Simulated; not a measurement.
# The substitutional impurity Nb_Mg in MgO (Fm-3m) at charge −1, part 2 of 2

One charge state (−1) of a substitutional impurity in MgO (Fm-3m), run in a cell of 54 host atoms with 1 Mg taken out and 1 Nb put in.

Plane-wave PAW DFT, r2SCAN; relaxation and single points of a defect supercell at fixed charge in a uniform background.

So far: The structure; Relaxation, r2SCAN.

### Step 3. Levels and charges at this geometry

Level of this step: plane-wave PAW DFT, r2SCAN; single point of a charged defect supercell on the structure relaxed with r2SCAN; PAW set soft_1.

Defect states can disperse in a cell of this size, so the energy is taken again at a 2×2×2 shifted mesh, on the relaxed structure. This run also reports how far each state near the gap is spread.

The sampling is now a 2×2×2 shifted mesh.

qm1.point/input.yaml reads:

```yaml
crystal:
  checkpoint: "../qm1.relax.run"
  host: checkpoint
total_charge: -1
basis:
  ecutwfc: 500
  xc_grid: 2
hamiltonian:
  xc: r2scan
  pseudopotentials: { kind: paw, paw: { folder: soft_1 } }
kpoints:
  mp_grid: { grid: [2, 2, 2], shift: [0.5, 0.5, 0.5] }
scf:
  occupations: { method: fermi_dirac, width: 0.01 }
  max_iter: 80
output:
  forces: true
  eigenvalues: true
  charged_corrections:
    epsilon: 3.24
    static_epsilon: 10.37
    defect_position: [0.666667, 0.666667, 0.333333]
  eigenstates: { localisation: true }
  populations: true
  band_densities: [{ bands: [v1, v1] }, { bands: [c1, c1] }]
  write_density: true
  write_potential: true
  volumetric_format: npy
checkpoint:
  read: "../qm1.relax.run"
  write: "../qm1.point.run"
  compress: false
  write_wavefunctions: false
  write_every: 100000
```

Run with:

```sh
dft run input.yaml --threads 4 --pin off --max-ram 15073MiB --backend cpu --events-out ev --progress --plain --runs-dir out
```

Numbers of over 12 decimals in the logs are rounded to 6 here.

Log:

```text
[...]
crystal.checkpoint: the structure is that of <dir>, a `relax` run, at its step 7: its result, under r2scan at a charge of -1 e; 54 atoms read, 0 with a starting moment; crystal.structure_sha256 for this input is
[...]
Crystal: 54 atoms, lattice volume = 502.776 Å³
Basis set: ecut = 500 eV, 12675 PW (Γ), exchange–correlation on 144×144×144 points (8 copies of the dense FFT grid, shifted against one another)
Bands: 272, of which v1, the nominal top of the filled ones, is band 218 counted from 1 (217 counted from 0)
Symmetry: 1 space group operations
[...]
k-points: 4 of 8 (time reversal used)
[...]
Stability of the state it starts from, as read at its close in the unpolarized treatment: not read negative (Ritz values of 1 − χ₀K, real part plus size of imaginary part, from 0.88 to 1.1, by its mixing steps under no symmetry)
[...]
SCF iter   9: F=-70072.151488 eV  HF=-70072.151488 eV  |F-HF|=2.27e-8  |Δ(HF+E_count)|=   8.83e-8  Δρ=4.90e-6  dr2=8.15e-8  dr2_τ=1.04e-8  ethr=2.29e-11  ⟨swp⟩=10.0  Hψ=7931  notcnv=0
SCF 1 converged in 9 iterations: F = -70072.151488 eV  dr2 = 8.15e-8
[...]
SCF converged after 9 iterations
Free energy (F): -70072.151488 eV
[...]
Internal energy: -70072.150901 eV  (E = F + TS)
E sigma→0 (E₀):  -70072.151195 eV
Entropy (-TS):   -0.000587 eV (-0.011 meV/atom)
Fermi energy:    13.802046 eV
[...]
--- Forces (eV/Å), atoms counted from 1 ---
  atom   1  Mg     0.01370000    -0.00467092    -0.01894569
  atom   2  O      0.00121569    -0.00281487     0.00502558
  [... 25 atoms left out ...]
  atom  28  O     -0.06643311     0.00707856    -0.10951874
  [... 3 atoms left out ...]
  atom  32  O     -0.08679841    -0.12476733     0.00447966
  [... 1 atom left out ...]
  atom  34  O      0.10657912     0.08061241     0.06152792
  [... 9 atoms left out ...]
  atom  44  O     -0.11685142    -0.08457898    -0.05734082
  atom  45  Mg     0.01326642    -0.01273694     0.00553225
  atom  46  O      0.08481632     0.12984487    -0.00522379
  [... 2 atoms left out ...]
  atom  49  Mg     0.01698435     0.00664861    -0.00879705
  atom  50  O      0.06414639    -0.00993304     0.11268424
  atom  51  Nb     0.01471683    -0.00122545    -0.00154082
  [... 1 atom left out ...]
  atom  53  Mg    -0.01683003    -0.00761706     0.01197939
  [... 1 atom left out ...]
  max |Σ_I F_I| component: 1.57e-2 eV/Å
--- Charged-cell corrections in eV (Makov–Payne, q = -1.000 e, ε = 3.240 of the electrons, 10.370 with the ions) ---
[...]
E_corr1          = +0.807157  (monopole, q²α_M/2εL)
  F Makov-Payne    = n/a  (the rows are of the electrons' constant alone; dft place-levels tells what screens the charge)
[...]
--- Band table (eV) ---
[...]
[... further k-points left out ...]
--- Löwdin populations: 54 sites ---
  site symbol       q [e]
     0     Mg      8.4357
     1      O      7.4283
  [... 25 atoms left out ...]
    27      O      7.2828
  [... 3 atoms left out ...]
    31      O      7.2822
  [... 1 atom left out ...]
    33      O      7.3280
  [... 9 atoms left out ...]
    43      O      7.3279
    44     Mg      8.4260
    45      O      7.2821
  [... 2 atoms left out ...]
    48     Mg      8.4261
    49      O      7.2828
    50     Nb     13.2090
  [... 1 atom left out ...]
    52     Mg      8.4261
  [... 1 atom left out ...]
  spilling = 0.008687 (of n_electrons = 436.000000)
--- Band densities, each state counted as filled ---
  window                                       electrons  max residual (eV)  cut levels
  bands: [v1, v1]                               2.000000             3.3e-9           0
  bands: [c1, c1]                               2.000000             1.3e-4           0
```

Elapsed: 77 s, on 4 threads of Arm Neoverse V1, shared host; peak memory 3.5 GiB; 5 min of CPU time.

Under r2SCAN at a 2×2×2 shifted mesh the largest force component on this structure is 0.13 eV/Å, so it isn't at rest in these settings.

From eigenstates.tsv, first k-point; energies on the run's zero. The participation number counts the atoms that a state is spread over, of 54; bands count from 0.

| spin | band | energy (eV) | occupation | participation | largest share on | share |
| --- | --- | --- | --- | --- | --- | --- |
| both | 212 | 7.690 | 2.00 | 26.4 | O34 | 0.06 |
| both | 213 | 7.710 | 2.00 | 22.3 | O34 | 0.09 |
| both | 214 | 7.987 | 2.00 | 28.7 | O34 | 0.05 |
| both | 215 | 8.008 | 2.00 | 26.7 | O34 | 0.07 |
| both | 216 | 13.648 | 2.00 | 2.7 | Nb51 | 0.60 |
| both | 217 | 13.676 | 2.00 | 2.5 | Nb51 | 0.62 |
| both | 218 | 13.863 | 0.01 | 2.5 | Nb51 | 0.62 |
| both | 219 | 14.153 | 0.00 | 52.4 | Nb51 | 0.04 |
| both | 220 | 16.039 | 0.00 | 50.7 | Nb51 | 0.04 |
| both | 221 | 16.574 | 0.00 | 41.0 | Nb51 | 0.08 |
| both | 222 | 16.778 | 0.00 | 29.6 | Nb51 | 0.13 |

Under r2SCAN at the first k-point of a 2×2×2 shifted mesh, the highest filled state is spread over 3 of 54 atoms, and the lowest empty one, 0.19 eV above it, is spread over 2 of 54 atoms.

Löwdin populations of the atoms near the centre, and their excess over far atoms of the same element, which can also hold differences between inequivalent host sites (the log counts sites from 0):

| atom | distance from the centre (Å) | electrons | excess |
| --- | --- | --- | --- |
| Nb51 | 0.00 | 13.209 | - |
| O28 | 2.22 | 7.283 | -0.145 |
| O46 | 2.22 | 7.282 | -0.146 |
| O32 | 2.22 | 7.282 | -0.146 |
| O50 | 2.23 | 7.283 | -0.145 |
| O44 | 2.33 | 7.328 | -0.100 |
| O34 | 2.34 | 7.328 | -0.100 |
| Mg49 | 2.92 | 8.426 | -0.011 |

Smooth density of the highest filled band in the ac plane at fractional y = 0.667, through the centre, with atoms of Mg and Nb within 0.45 Å of it.

Values in Å⁻³, 13 rows by 16 columns, each cell a mean:
```
0.00 0.00 0.00 0.00 0.00 0.00 0.00 0.00 0.00 0.00 0.00 0.00 0.00 0.00 0.00 0.00
0.00 0.00 0.00 0.00 0.00 0.00 0.00 0.00 0.00 0.00 0.00 0.00 0.00 0.00 0.00 0.00
0.00 0.00 0.00 0.00 0.00 0.00 0.00 0.00 0.00 0.00 0.00 0.00 0.00 0.00 0.00 0.00
0.00 0.00 0.00 0.00 0.00 0.00 0.00 0.00 0.00 0.00 0.00 0.00 0.00 0.00 0.00 0.00
0.00 0.00 0.00 0.00 0.00 0.00 0.00 0.00 0.00 0.00 0.00 0.00 0.00 0.00 0.00 0.00
0.00 0.00 0.00 0.00 0.00 0.00 0.00 0.01 0.03 0.03 0.02 0.00 0.00 0.00 0.00 0.00
0.00 0.00 0.00 0.00 0.00 0.00 0.00 0.02 0.08 0.17 0.13 0.04 0.01 0.00 0.00 0.00
0.00 0.00 0.00 0.00 0.00 0.00 0.00 0.01 0.05 0.29 0.42 0.15 0.02 0.00 0.00 0.00
0.00 0.00 0.00 0.00 0.00 0.00 0.00 0.00 0.00 0.04 0.21 0.15 0.01 0.00 0.00 0.00
0.00 0.00 0.00 0.00 0.00 0.00 0.00 0.00 0.01 0.04 0.23 0.43 0.19 0.03 0.00 0.00
0.00 0.00 0.00 0.00 0.00 0.00 0.00 0.00 0.00 0.01 0.06 0.17 0.15 0.05 0.01 0.00
0.00 0.00 0.00 0.00 0.00 0.00 0.00 0.00 0.00 0.00 0.01 0.03 0.03 0.02 0.01 0.00
0.00 0.00 0.00 0.00 0.00 0.00 0.00 0.00 0.00 0.00 0.00 0.00 0.00 0.00 0.00 0.00
```
Columns run along a (8.9 Å), rows up along c (8.9 Å). Atoms in or near the plane, at fractional coordinates: Mg at (0.00, 0.00), Mg at (0.00, 0.33), Mg at (0.00, 0.67), Mg at (0.33, 0.00), Mg at (0.33, 0.33), Mg at (0.34, 0.66), Mg at (0.67, 0.01), Nb at (0.67, 0.33), Mg at (0.66, 0.66).

Smooth density of the lowest empty band in the ac plane at fractional y = 0.667, through the centre, with atoms of Mg and Nb within 0.45 Å of it.

Values in Å⁻³, 13 rows by 16 columns, each cell a mean:
```
0.00 0.00 0.00 0.00 0.00 0.00 0.00 0.00 0.00 0.00 0.00 0.00 0.00 0.00 0.00 0.00
0.00 0.00 0.00 0.00 0.00 0.00 0.00 0.00 0.00 0.00 0.00 0.00 0.00 0.00 0.00 0.00
0.00 0.00 0.00 0.00 0.00 0.00 0.00 0.00 0.00 0.00 0.00 0.00 0.00 0.00 0.00 0.00
0.00 0.00 0.00 0.00 0.00 0.00 0.00 0.00 0.00 0.00 0.00 0.00 0.00 0.00 0.00 0.00
0.00 0.00 0.00 0.00 0.00 0.00 0.00 0.00 0.00 0.00 0.00 0.00 0.00 0.00 0.00 0.00
0.00 0.00 0.00 0.00 0.00 0.00 0.00 0.00 0.01 0.01 0.00 0.00 0.00 0.00 0.00 0.00
0.00 0.00 0.00 0.00 0.00 0.00 0.00 0.01 0.01 0.02 0.01 0.00 0.01 0.00 0.00 0.00
0.00 0.00 0.00 0.00 0.00 0.00 0.01 0.04 0.12 0.12 0.08 0.10 0.08 0.02 0.00 0.00
0.00 0.00 0.00 0.00 0.00 0.00 0.00 0.03 0.18 0.57 0.31 0.43 0.46 0.11 0.02 0.00
0.00 0.00 0.00 0.00 0.00 0.00 0.00 0.01 0.04 0.12 0.08 0.10 0.16 0.10 0.03 0.00
0.00 0.00 0.00 0.00 0.00 0.00 0.00 0.00 0.00 0.01 0.00 0.02 0.01 0.01 0.01 0.00
0.00 0.00 0.00 0.00 0.00 0.00 0.00 0.00 0.00 0.00 0.00 0.00 0.01 0.00 0.00 0.00
0.00 0.00 0.00 0.00 0.00 0.00 0.00 0.00 0.00 0.00 0.00 0.00 0.00 0.00 0.00 0.00
```
Columns run along a (8.9 Å), rows up along c (8.9 Å). Atoms in or near the plane, at fractional coordinates: Mg at (0.00, 0.00), Mg at (0.00, 0.33), Mg at (0.00, 0.67), Mg at (0.33, 0.00), Mg at (0.33, 0.33), Mg at (0.34, 0.66), Mg at (0.67, 0.01), Nb at (0.67, 0.33), Mg at (0.66, 0.66).

Valence density in the ac plane at fractional y = 0.667, through the centre, with atoms of Mg and Nb within 0.45 Å of it. It is the smooth field of the valence electrons, not physical close to the nuclei.

Ten steps, logarithmic in the rise over the least value, from '_' (0 e/Å³) to '@' (25 e/Å³), each cell a mean:
```
@@##--________++%%%%++________::##%%##..______::##
====..__________==++--__________::==--__________..
__________________________________________________
__________________________________________________
__________________________________________________
..__________..::..____________....____________::--
**::________--####==________..**##==__________++##
@@##..______--%%@@%%::______..##@@%%==________++@@
@@##--________++%%@@++________==%%@@**________..**
====..__________--++--__________==**==__________..
__________________________________________________
____________________________....__________________
__________________________..::::::..______________
..__________..::..________::==++==--..________..::
**::________==####==______..==****++--..______==##
@@##..______--%%@@%%::______--******++::______++@@
@@%%--________++%%%%==______..++******==______..**
==++::________..==++::________::++++++==..______..
______________________________..::------..________
__________________________________........________
__________________________________________________
..__________..::..____________----..__________::::
**::________--####==________..**%%**::______..++##
@@**..______--%%@@%%::________**@@@@**________++@@
```
Columns run along a (8.9 Å), rows up along c (8.9 Å). Atoms in or near the plane, at fractional coordinates: Mg at (0.00, 0.00), Mg at (0.00, 0.33), Mg at (0.00, 0.67), Mg at (0.33, 0.00), Mg at (0.33, 0.33), Mg at (0.34, 0.66), Mg at (0.67, 0.01), Nb at (0.67, 0.33), Mg at (0.66, 0.66).

From the caveats of place-levels on the r2SCAN run of this state at a 2×2×2 shifted mesh, each cut to its opening words:

- charge −1: its alignment with the host at atomic sites is doubtful: the cell is too small to show whether the defect's potential has decayed: take a larger one

### Step 4. Results

```yaml
charge: −1
total_moment: none, the run has no spin polarisation
energy_over_the_lowest_state_of_this_charge_uncorrected: 0.68 eV
energy_gained_in_the_first_finished_relaxation_of_this_state_as_set_up: 1.85 eV, from the randomly displaced start
largest_displacement_from_the_ideal_sites: 0.24 Å
neighbours_of_nb51: O 2.22, O 2.22, O 2.22, O 2.22, O 2.34, O 2.34 Å
move_of_nb51_off_its_site: 0.00 Å
highest_filled_state_at_the_first_k_point: spread over 3 of 54 atoms
lowest_empty_state_at_the_first_k_point: 0.19 eV above it, spread over 2 of 54 atoms
```

What this shows: At charge −1 the cell relaxes by 1.85 eV from its start (a figure that depends in part on that start) in its first finished relaxation; after the last one (r2SCAN) atoms stand up to 0.24 Å from the ideal sites; at the first k-point the highest filled state is spread over 3 of 54 atoms and the lowest empty one lies 0.19 eV above it. place-levels (r2SCAN) holds charge −1 at 4 μB (lowest), 2 μB (0.05 eV over the lowest) and 0 μB (0.64 eV over the lowest), and puts (0/−1) at 5.72 eV (with band filling) above the valence top, with a gap of 5.68 eV. Another run of this charge, with another spin or start, lies 0.68 eV lower under r2SCAN at a 2×2×2 shifted mesh, so this is not the ground state. The energy fell by 1.848 eV from the randomly displaced start; against the sites as typed, O34 ends farthest off, by 0.24 Å, once the mean shift is taken out. Keep in mind: the images are only 8.9 Å apart; r2SCAN makes the gap too small and tends to spread out bound carriers; force components of up to 0.13 eV/Å remain in a run at the final settings.

[Logs are printed without paths, hosts, clocks, repeated set-up lines and the standing remarks that a program may print on its own settings, such as how far it seeks lower states.]

[Hosts, paths, dates, database ids (printed as entryN), source tags and the programs' standing remarks are cut or masked in the printed files.]

[A defect's name tells the site on which it was built; relaxed atoms can leave that site.]

[For some hosts the program warned that the k-mesh of the response run may be too coarse for force constants and the static dielectric constant; such warnings are not shown here.]
